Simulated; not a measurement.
# Angle-resolved view of bilayer H-MoTe2, part 2 of 3

Aim: the bands that angle-resolved photoemission would see on bilayer H-MoTe2, and the vacuum level.

From the literature, measured:
- Band energy, valence band top at K minus valence band top at Gamma, bilayer: 0 eV (ARPES (45 eV synchrotron); exfoliated bilayer, measured at 30-40 K; K and Gamma tops degenerate only within experimental resolution; printed as 0 without uncertainty). “Direct Measurement of the Electronic Structure and band gap nature of atomic-layer-thick 2H-MoTe2”, 2020, arxiv:2001.05894.
- Spin–orbit splitting, valence band splitting at K, bilayer (SOC plus interlayer coupling): 225 meV (ARPES (45 eV synchrotron), Gaussian fit of EDC; exfoliated bilayer, measured at 30-40 K; splitting combines spin-orbit and interlayer coupling; measured at a different photon energy from the monolayer). “Direct Measurement of the Electronic Structure and band gap nature of atomic-layer-thick 2H-MoTe2”, 2020, arxiv:2001.05894.
- Band energy, P1 minus P2 PL peak separation (P1 tentatively interlayer exciton from upper conduction band CB2 at K; compared with splitting of two lowest conduction bands at K): 33.9 meV (photoluminescence, multi-Voigt fit; exfoliated bilayer on PDMS, no applied strain; 300 K; Tentative interlayer exciton assignment; separation of overlapping fitted exciton peaks, not a direct conduction-band splitting; P1 seen only at room temperature). “Strain Induced Indirect-to-Direct Bandgap Transition, Photoluminescence Enhancement, and Linewidth Reduction in Bilayer MoTe2”, 2022, arxiv:2209.11835.

DFT, PBE, plane-wave PAW, default files, scalar-relativistic (the session's first sound run).

So far, gap on the k-mesh (eV): step 2 (the crystal that the slab is cut from) 0.760.

### 4. Bands by layer

This is the main run. States are solved along the surface zone's path and weighed by where they lie along the normal, since photoemission sees the top layers.

input.yaml reads:

```yaml
crystal:
  lattice:
    - [3.5006622963, 0.0, 0.0]
    - [-1.7503311482, 3.0316624787, 0.0]
    - [0.0, 0.0, 25.5919888]
  atoms:
    - { symbol: Te, position: [0.3333333333, 0.6666666667, 0.7047234449] }
    - { symbol: Mo, position: [0.6666666667, 0.3333333333, 0.6337601779] }
    - { symbol: Te, position: [0.3333333333, 0.6666666667, 0.562709502] }
    - { symbol: Te, position: [0.6666666667, 0.3333333333, 0.437290498] }
    - { symbol: Mo, position: [0.3333333333, 0.6666666667, 0.3662398221] }
    - { symbol: Te, position: [0.6666666667, 0.3333333333, 0.2952765551] }
kpoints:
  mp_grid: { grid: [12, 12, 1] }
scf:
  occupations: { method: fermi_dirac, width: 0.02 }
  n_extra_bands: 9
hamiltonian:
  xc: pbe
  pseudopotentials: { kind: paw }
output:
  forces: true
  write_potential: true
  volumetric_format: []
  efg: { contact_densities: true }
  dos:
    projected: true
    de: 0.05
    e_range: [-30, 12]
    method: { smearing: { sigma: 0.12, scheme: gaussian } }
  eigenstates:
    kpoints:
      - [0.33333333, 0.33333333, 0.0]
      - [0.31666667, 0.31666667, 0.0]
      - [0.3, 0.3, 0.0]
      - [0.28333333, 0.28333333, 0.0]
      - [0.26666667, 0.26666667, 0.0]
      - [0.25, 0.25, 0.0]
      # [... 40 more points ...]
      - [0.36666667, 0.26666667, 0.0]
      - [0.35, 0.3, 0.0]
    e_range: [-8.0, 6.0]
    unfold:
      supercell_matrix: [[1, 0, 0], [0, 1, 0], [0, 0, 1]]
      layers:
        axis: 3
        edges: [0.138978, 0.401765, 0.401865, 0.598135, 0.598235, 0.861021]
```

Command:

```
$ dft run input.yaml --threads 4 --pin off --max-ram 12288MiB --backend cpu --events-out ev --progress --plain --runs-dir out
```

Elapsed: 14 s, on 4 threads of Arm Neoverse V1, shared host; peak memory 0.9 GiB; 54 s of CPU time.

This step gave:

| Item | Value |
| --- | --- |
| free energy | -37833.3732 eV |
| Fermi energy | 5.220 eV |
| gap on the k-mesh | 0.8741 eV |
| share of occupied states in no projected shell | 0.011 of the occupied states in the window |
| upper vacuum level less the lowest empty level (Kohn–Sham affinity) | 3.842 eV |
| gap on the path | 0.821 eV |

A(k,E), total over k along the path and E. Zero: valence-band maximum.

Ten even steps from '_' (0.0 eV⁻¹) to '@' (11.6 eV⁻¹), each cell a mean:
```
......____........____..::..____......::::::----::....::....
______............--++@@@@@@++--......::::......::::..______
::..____________..--++::__..++==--..............__....__..::
::----::....::==++==__________--====--::__________..--==--::
....::++++====--::______________..::::====++++======--::....
----::....::::..____________________..................::----
____________________________________________________________
....________________..........__________________________....
....::::--::....::..__________....______::------::::::::....
__________::========**##%%####++==++**==----::--::__________
____..::::..::--==++==========++**==::::::..____..::..______
::::::____--..::::::====--====::....--==------------==::--::
____....--..::::::::..........::::..____..::----::::::::____
::--====::::::----..__________..::--..____________..::----::
--====----==--..__________________..----::::::::::::::------
--..__..--::....____________________::::::..____________..--
==------::::..__......________....____::::::..______....::==
..--::::______....____......____......__::::::::::::--==--..
__________________..............__________..::::::::::______
____________________________________________________________
____________________________________________________________
____________________________________________________________
```
Columns: k along the path (Å⁻¹) from 0 to 2.83; rows upwards: E (eV) from -7.28 to 3.78.

A(k,E), top over k along the path and E. Zero: valence-band maximum.

Ten even steps from '0' (0.0 eV⁻¹) to '9' (3.8 eV⁻¹), each cell a mean:
```
122011111001210011122333322321
000111111359995321122212321000
210000001351015432111111011012
245311245400000444420000124542
113665543000000022246666664211
442222210000000000121111111344
000000000000000000000000000000
210000000011111000000000000022
223333211100000110002322233322
000002454589998656753333200000
001221235655655675222100130000
222003123355555311343333334232
000131223311111331001233322200
334432233100000134100000012332
343234410000000001432223332333
210132210000000001223100000012
433322101110001110022210001124
122100011001111011102112222331
000000000111111100000121221000
000000000000000000000000000000
000000000000000000000000000000
000000000000000000000000000000
```
Columns: k along the path (Å⁻¹) from 0 to 2.83; rows upwards: E (eV) from -7.28 to 3.78.

A(k,E), middle over k along the path and E. Zero: valence-band maximum.

Ten even steps from '0' (0.00 eV⁻¹) to '9' (4.32 eV⁻¹), each cell a mean:
```
011001111001210011111222100110
000000111359995311111111221000
000000001452015431100100010000
111111134300000233210000001111
001111211000000011122111111100
110111110000000000000000000001
000000000000000000000000000000
000000000122222100000000000000
000111012100000120001223211000
000002332233333223321111100000
001221222221111233211000021000
221002012111111101233223333222
001231111101110110001122221100
222211222100000122100000002322
345334310000000001221111111333
320121000000000000122000000013
532222100000000000022210001125
233200011000000011102222223442
000000000111111100000132232100
000000000000000000000001100000
000000000000000000000000000000
000000000000000000000000000000
```
Columns: k along the path (Å⁻¹) from 0 to 2.83; rows upwards: E (eV) from -7.28 to 3.78.

Peaks of A(k,E) at the labelled points: for each region the eleven nearest the zero at most, each over 6 % of that point's highest, and the highest may be left out; weight and spread sum the levels within three half widths or 0.3 eV, so near peaks share levels. Peaks of the spectral function, the first 40 of 97 rows:

```tsv
point	weight on	E (eV)	A (1/eV)	weight near the peak	rms spread of levels (eV)
K	total	-3.96	6.913	2	0.105
K	total	-3.5	13	2	0
K	total	-2.92	12.91	2	0
K	total	-1.94	12.49	2	0
K	total	-0.26	6.893	2	0.081
K	total	-0.1	6.862	2	0.081
K	total	1.04	12.84	3	0.132
K	total	1.32	6.762	3	0.132
K	total	1.9	6.398	1	0
K	total	2.4	12.53	2	0
K	total	3.86	12.48	2	0
K	top	-3.96	2.007	0.647	0.104
K	top	-3.5	4.163	0.64	0
K	top	-2.92	4.613	0.716	0
K	top	-1.94	4.17	0.667	0
K	top	-0.26	3.012	0.891	0.081
K	top	-0.1	3.109	0.891	0.081
K	top	1.04	5.847	1.285	0.127
K	top	1.32	2.544	1.285	0.127
K	top	1.9	2.509	0.391	0
K	top	2.4	5.287	0.844	0
K	top	3.86	4.85	0.777	0
K	middle	-3.96	2.894	0.706	0.102
K	middle	-3.5	4.668	0.719	0
K	middle	-2.92	3.676	0.568	0
K	middle	-1.94	4.148	0.665	0
K	middle	-0.26	0.869	0.218	0.079
K	middle	-0.1	0.642	0.218	0.079
K	middle	1.04	1.141	0.429	0.137
K	middle	1.32	1.671	0.429	0.137
K	middle	1.9	1.377	0.217	0
K	middle	2.4	1.953	0.311	0
K	middle	3.86	2.772	0.444	0
Γ	total	-4.9	6.33	1	0
Γ	total	-2.68	6.483	1	0
Γ	total	-1.76	25.3	4	0.006
Γ	total	-1.4	7.27	1	0
Γ	total	-0.98	25.42	5	0.042
Γ	total	0	6.474	1	0
Γ	total	2.94	15.15	6	0.122
```

The DOS has structure finer than the step of the table below, so its rows give means over 1 eV, whole bins alone (the curve runs from -14.8 to 3.59 eV). Peaks (eV: height): total -4.8: 7.37, -1.4: 9.42, 1.7: 9.13, 3.2: 7.37; Te 5p -4.8: 5.20, -3.3: 4.40, -1.4: 4.62, 3.2: 4.11; Mo 4d -1.4: 4.35, -0.5: 3.52, 1.6: 6.16, 3.2: 2.69; Te 5s -10.6: 5.52; Mo 5s -12.7: 0.365, -12.4: 0.372, -5.0: 0.274, -3.6: 0.228.

* holds the states left over by the projection beside any projected weight of its own. Table of DOS by E, zero at the valence-band maximum; means over each step; values in states/eV/cell:

```tsv
E (eV)	total	Te 5p	Mo 4d	Te 5s	Mo 5s	Mo 5p*	Te 4d
-14	0	0	0	0	0	0	0
-13	0.447	0.0136	0.00350	0.280	0.149	6.9e-4	1.7e-5
-12	1.95	0.121	0.0510	1.49	0.276	0.0128	1.7e-4
-11	4.76	0.213	0.416	3.95	0.151	0.0328	5.5e-4
-10	0.840	0.0101	0.121	0.705	0.00144	0.00237	6.2e-5
-9	0	0	0	0	0	0	0
-8	0	0	0	0	0	0	0
-7	0	0	0	0	0	0	0
-6	0.485	0.357	0.0678	0.0127	0.0435	0.00462	1.3e-4
-5	4.40	3.10	0.950	0.108	0.187	0.0516	0.00183
-4	3.67	2.39	0.939	0.173	0.111	0.0554	0.00173
-3	5.44	3.22	1.81	0.218	0.100	0.0870	0.00293
-2	6.04	3.21	2.53	0.164	0.0370	0.102	0.00307
-1	6.33	2.82	3.25	0.0769	0.0426	0.145	0.00292
0	1.64	0.652	0.915	0.0194	0.0209	0.0342	3.5e-4
1	3.45	0.882	2.35	0.0517	0.0514	0.105	0.00121
2	6.65	2.38	3.73	0.168	0.0864	0.277	0.00274
3	4.19	2.29	1.52	0.127	0.0207	0.228	0.00153
```

This run's widths, added to any smearing of the DOS itself: Gaussian 0.3 eV, Lorentzian 0.05 eV plus 0.03 an eV of depth. Intensity against binding energy, zero at the valence-band maximum; values in % of the maximum within 13 eV:

```tsv
binding energy (eV)	21.2 eV	100 eV	150 eV	1486.7 eV	5950 eV
-1	0.761	0.319	0.676	0.820	0.512
0	12.3	2.86	9.78	12.4	6.27
1	81.1	22.9	64.2	77.3	38.3
2	76.0	27.0	61.4	78.7	47.6
3	65.0	28.9	54.0	69.3	46.4
4	37.1	18.2	31.2	41.7	30.4
5	46.7	21.1	36.5	54.6	41.7
6	4.31	2.50	3.82	5.53	4.58
7	0.810	1.00	1.26	1.37	1.31
8	0.472	1.36	1.49	1.34	1.50
9	0.466	2.94	3.03	2.43	3.03
10	2.02	19.2	19.4	14.7	18.9
11	7.02	89.0	88.6	68.9	91.0
12	-	39.6	38.5	29.8	40.6
13	-	9.15	9.02	7.60	10.6
14	-	1.78	1.77	1.44	1.91
```

Maxima picked by a test of local sharpness, so broad peaks and shoulders can be missing; peaks within 0.45 eV of a curve's cut are left out. Valence peaks, by row:

```tsv
photon energy (eV)	binding energy (eV)	height (% of the maximum within 13 eV)	main shell	its share (%)
21.2	10.68	9.395	Mo 4d	79
21.2	4.733	59.67	Te 5p	64.04
21.2	3.283	66.94	Te 5p	58.31
21.2	2.483	65.69	Mo 4d	57.67
21.2	1.483	100	Mo 4d	57.19
21.2	0.8831	81.84	Mo 4d	66.5
100	10.73	100	Te 5s	97.88
100	4.733	26.21	Te 5p	74.77
100	3.333	33.2	Te 5p	63.89
100	1.533	32.86	Te 5p	68.57
150	10.73	100	Te 5s	92.3
150	4.733	46.54	Te 5p	53.89
150	3.333	57.6	Te 5p	46.54
150	2.483	52.19	Mo 4d	59.09
150	1.483	79.17	Mo 4d	58.79
150	0.8831	65.02	Mo 4d	68.13
1487	10.73	76.42	Te 5s	88.76
1487	4.783	67.22	Te 5p	69.31
1487	3.333	74.22	Te 5p	60.98
1487	2.533	66.56	Te 5p	50.33
1487	1.483	100	Te 5p	50.31
5950	10.78	100	Te 5s	96.42
5950	4.783	49.66	Te 5p	84.94
5950	3.383	53.33	Te 5p	75.59
5950	1.533	57.13	Te 5p	79.11
```

The planar mean, electrostatic potential oscillates, so the rows of the table below give means over windows of 1 Å about each position, cut where the curve ends. Its maxima inside the range that stand out by 2 % of the span (Å: eV): 7.5: 0.112, 11.2: 0.0724, 12.8: 3.23, 14.4: 0.0724, 18.1: 0.112. Its minima: 7.0: -3.56, 9.4: -14.7, 11.8: -3.57, 13.8: -3.57, 16.2: -14.7, 18.6: -3.56.

From the valence-band maximum. Table of planar mean, electrostatic potential by z; means over each step:

```tsv
z (Å)	planar mean, electrostatic potential (eV)
0	4.66
1	4.66
2	4.66
3	4.66
4	4.66
5	4.59
6	3.43
7	-1.78
8	-3.01
9	-10.6
10	-8.21
11	-1.99
12	-1.14
13	2.26
14	-1.85
15	-3.84
16	-11.9
17	-6.86
18	-1.63
19	-0.165
20	4.27
21	4.64
22	4.66
23	4.66
24	4.66
25	4.66
```

Shapes are the site's partial DOS without matrix elements, which overweights lines from ligand s bands. Table of intensity, Mo L-beta2 by emission energy less the core level's binding energy, zero at the valence-band maximum; read off at these points:

emission energy less the core level's binding energy (eV), intensity, Mo L-beta2 (% of the unpolarised maximum) and a bar:
```
   -14.50        1.8 
   -14.00        2.2 
   -13.50        2.7 
   -13.00        3.4 
   -12.50        4.6 #
   -12.00        6.2 #
   -11.50        8.3 ##
   -11.00       10.2 ###
   -10.50       10.4 ###
   -10.00        8.8 ##
    -9.50        7.2 ##
    -9.00        6.4 #
    -8.50        6.4 #
    -8.00        7.0 ##
    -7.50        8.2 ##
    -7.00       10.2 ###
    -6.50       13.5 ####
    -6.00       19.0 #####
    -5.50       27.3 ########
    -5.00       37.2 ###########
    -4.50       45.8 #############
    -4.00       54.0 ################
    -3.50       64.1 ###################
    -3.00       75.0 ######################
    -2.50       85.6 ##########################
    -2.00       94.8 ############################
    -1.50       99.9 ##############################
    -1.41      100.0 ##############################
    -1.00       96.1 #############################
    -0.50       80.4 ########################
     0.00       56.2 #################
     0.50       35.4 ##########
     1.00       22.9 ######
```

Window up to 3.6 eV. Shell moments, by row:

```tsv
element	shell	occupied states an atom	centre of occupied part (eV)	rms width of occupied part (eV)	centre up to the window's top (eV)	rms width up to the window's top (eV)
Te	5s	1.799	-10.3	2.617	-9.672	3.75
Te	5p	4.024	-3.1	1.946	-1.613	2.981
Mo	5s	0.5603	-8.018	4.24	-6.642	5.242
Mo	5p*	0.2642	-3.158	2.908	-0.08564	3.403
Mo	4d	5.523	-2.626	2.382	-0.7022	2.95
```

Shapes are the site's partial DOS without matrix elements, which overweights lines from ligand s bands. Emission peaks, by row:

```tsv
line	energy (eV)	height (%)
Mo L-beta2	-10.68	10.59
Mo L-beta2	-1.433	100
```

The spectra weight each projected shell by its atomic cross section (Dirac–Hartree–Slater) and angular factor, for linear light with the analyser at 30° from the polarisation. Broadening, on top of any smearing of the DOS itself: a Gaussian of 0.3 eV and a Lorentzian of 0.05 eV plus 0.03 times the binding energy (full widths), Fermi edge at 300 K. Each atom is damped by exp[−depth/(λ cos θ)], θ = 75° from the normal, λ from the universal curve. Curves are cut 10 eV under the photon energy, above any shell that the free atom's threshold puts out of reach, or at the lower edge of the window: 11.2 eV at 21.2 eV, 14.8 eV at 100 eV, 14.8 eV at 150 eV, 14.8 eV at 1486.7 eV and 14.8 eV at 5950 eV. A star in tables and legends marks shells that hold the states left over by the projection (1.1 % of the filled ones), a stand-in for orbitals that the files don't project on. Dipole terms alone, which is rough above 3 keV; no background, satellites or final-state effects.

Share of each shell in the spectrum's area (%), by photon energy:

```tsv
shell	21.2 eV	100 eV	150 eV	1486.7 eV	5950 eV
Te 5s	0.2	62.3	39.6	26.8	46.7
Te 5p	47.5	29.3	25.2	41.2	45.4
Mo 5s	0.0	1.7	1.2	1.0	1.7
Mo 4d	52.2	5.5	33.9	30.6	6.0
```

Cross sections used, in Mb an electron:

```tsv
shell	21.2 eV	100 eV	150 eV	1486.7 eV	5950 eV
Te 5s	0.034	0.042	0.027	8.4e-4	6.2e-5
Te 5p	1.4	0.020	0.013	6.2e-4	3.1e-5
Mo 5s	0.022	0.014	0.0084	2.2e-4	1.5e-5
Mo 4d	5.0	0.021	0.047	8.4e-4	8.0e-6
```

Regions along c: top from 15.3 to 22.0 Å, middle from 10.3 to 15.3 Å.

States with weight above 0.08 nearest the zero at K of the zone, within the window kept, -5.8 to 3.9 eV (levels that the program groups as degenerate share a row):

```tsv
E (eV)	weight, total	weight, top	weight, middle
-3.50	2.00	0.64	0.72
-2.92	2.00	0.72	0.57
-1.95	2.00	0.67	0.67
-0.27	1.00	0.44	0.13
-0.11	1.00	0.46	0.09
1.03	2.00	0.91	0.17
1.31	1.00	0.37	0.26
1.91	1.00	0.39	0.22
2.39	2.00	0.84	0.31
3.85	2.00	0.78	0.44
```

States with weight above 0.08 nearest the zero at Γ of the zone, within the window kept, -5.8 to 3.9 eV (levels that the program groups as degenerate share a row):

```tsv
E (eV)	weight, total	weight, top	weight, middle
-2.69	1.00	0.30	0.39
-1.77	2.00	0.88	0.24
-1.76	2.00	0.89	0.22
-1.41	1.00	0.42	0.17
-1.00	2.00	0.81	0.37
-0.97	2.00	0.82	0.36
-0.89	1.00	0.42	0.15
0.00	1.00	0.25	0.50
2.94	2.00	0.41	1.18
3.06	2.00	0.69	0.62
```

States with weight above 0.08 nearest the zero at M of the zone, within the window kept, -5.8 to 3.9 eV (levels that the program groups as degenerate share a row):

```tsv
E (eV)	weight, total	weight, top	weight, middle
-2.01	1.00	0.31	0.37
-1.88	1.00	0.34	0.33
-0.99	1.00	0.41	0.18
-0.96	1.00	0.40	0.20
-0.50	1.00	0.30	0.40
-0.30	1.00	0.31	0.38
1.32	1.00	0.47	0.06
1.35	1.00	0.47	0.07
1.54	1.00	0.43	0.14
1.75	1.00	0.45	0.10
```

The largest force component on a free atom is 0.159 eV/Å. The relaxation held a dispersion term that this run leaves out, so the two needn't agree; the term doesn't enter the levels.

### 5. With spin–orbit coupling

This step: DFT, PBE, plane-wave PAW, default files, with spin-orbit coupling.

Spin–orbit coupling splits and shifts levels of heavy atoms, so the bands are solved again with spinors.

input.yaml reads:

```yaml
crystal:
  lattice:
    - [3.5006622963, 0.0, 0.0]
    - [-1.7503311482, 3.0316624787, 0.0]
    - [0.0, 0.0, 25.5919888]
  atoms:
    - { symbol: Te, position: [0.3333333333, 0.6666666667, 0.7047234449] }
    - { symbol: Mo, position: [0.6666666667, 0.3333333333, 0.6337601779] }
    - { symbol: Te, position: [0.3333333333, 0.6666666667, 0.562709502] }
    - { symbol: Te, position: [0.6666666667, 0.3333333333, 0.437290498] }
    - { symbol: Mo, position: [0.3333333333, 0.6666666667, 0.3662398221] }
    - { symbol: Te, position: [0.6666666667, 0.3333333333, 0.2952765551] }
kpoints:
  mp_grid: { grid: [12, 12, 1] }
  band_path:
    path:
      - [0.3333333333333, 0.3333333333333, 0.0]
      - [0.0, 0.0, 0.0]
      - [0.5, 0.0, 0.0]
      - [0.3333333333333, 0.3333333333333, 0.0]
    npoints: 20
scf:
  occupations: { method: fermi_dirac, width: 0.02 }
  n_extra_bands: 18
hamiltonian:
  xc: pbe
  pseudopotentials: { kind: paw_fr }
output:
  forces: true
  write_potential: true
  volumetric_format: []
  fatbands: true
magnetization:
  noncollinear: true
  spin_orbit: true
```

Wall time 4.6 min (4 threads); peak memory 2.7 GiB; 18 min of CPU time.

Numbers from this step:

- free energy: -37846.5555 eV
- Fermi energy: 5.233 eV
- gap on the k-mesh: 0.8729 eV
- gap on the path: 0.8218 eV
- least direct gap on the path: 1.062 eV
- valence top on path: 0 eV
- ionisation potential, upper face: 4.640 eV
- upper vacuum level less the lowest empty level (Kohn–Sham affinity): 3.818 eV
- ionisation potential, lower face: 4.640 eV

The electronic bands at the labelled points (eV, zero at the valence-band maximum; v1 is the highest filled band, c1 the lowest empty one):

```tsv
point	v4	v3	v2	v1	c1	c2	c3	c4
K	-0.32	-0.32	-0.06	-0.06	1.00	1.00	1.04	1.04
halfway	-0.75	-0.75	-0.61	-0.61	0.92	0.92	1.32	1.32
Γ	-0.82	-0.82	0.00	0.00	2.59	2.59	2.70	2.70
halfway	-1.00	-1.00	-0.86	-0.86	1.25	1.25	1.51	1.51
M	-0.48	-0.48	-0.29	-0.29	1.30	1.30	1.34	1.34
halfway	-0.49	-0.49	-0.25	-0.25	1.25	1.25	1.34	1.34
K	-0.32	-0.32	-0.06	-0.06	1.00	1.00	1.04	1.04
```

Side by side:

```tsv
quantity	this run	base run	difference
ionisation potential, upper face (eV)	4.6404	4.6633	-0.0229
upper vacuum level less the lowest empty level (Kohn–Sham affinity) (eV)	3.8184	3.8423	-0.0239
gap on the path (eV)	0.8218	0.821	8.0e-4
gap on the k-mesh (eV)	0.87294	0.87407	-0.00114
```

On this path the gap is indirect, 0.82 eV, with the valence top at Γ and the conduction bottom between K and Γ. The least direct gap is 1.06 eV.

(Continued in part 3 of 3.)

[Logs are printed without paths, hosts, clocks, repeated set-up lines and the standing remarks that a program may print on its own settings, such as how far it seeks lower states.]

[Hosts, paths, dates, database ids (printed as entryN), source tags and the programs' standing remarks are cut or masked in the printed files.]

[Maps of the electrostatic potential energy from the program leave out the sawtooth potential of an applied field or a dipole correction, so their vacuum need not be flat; work functions include it.]
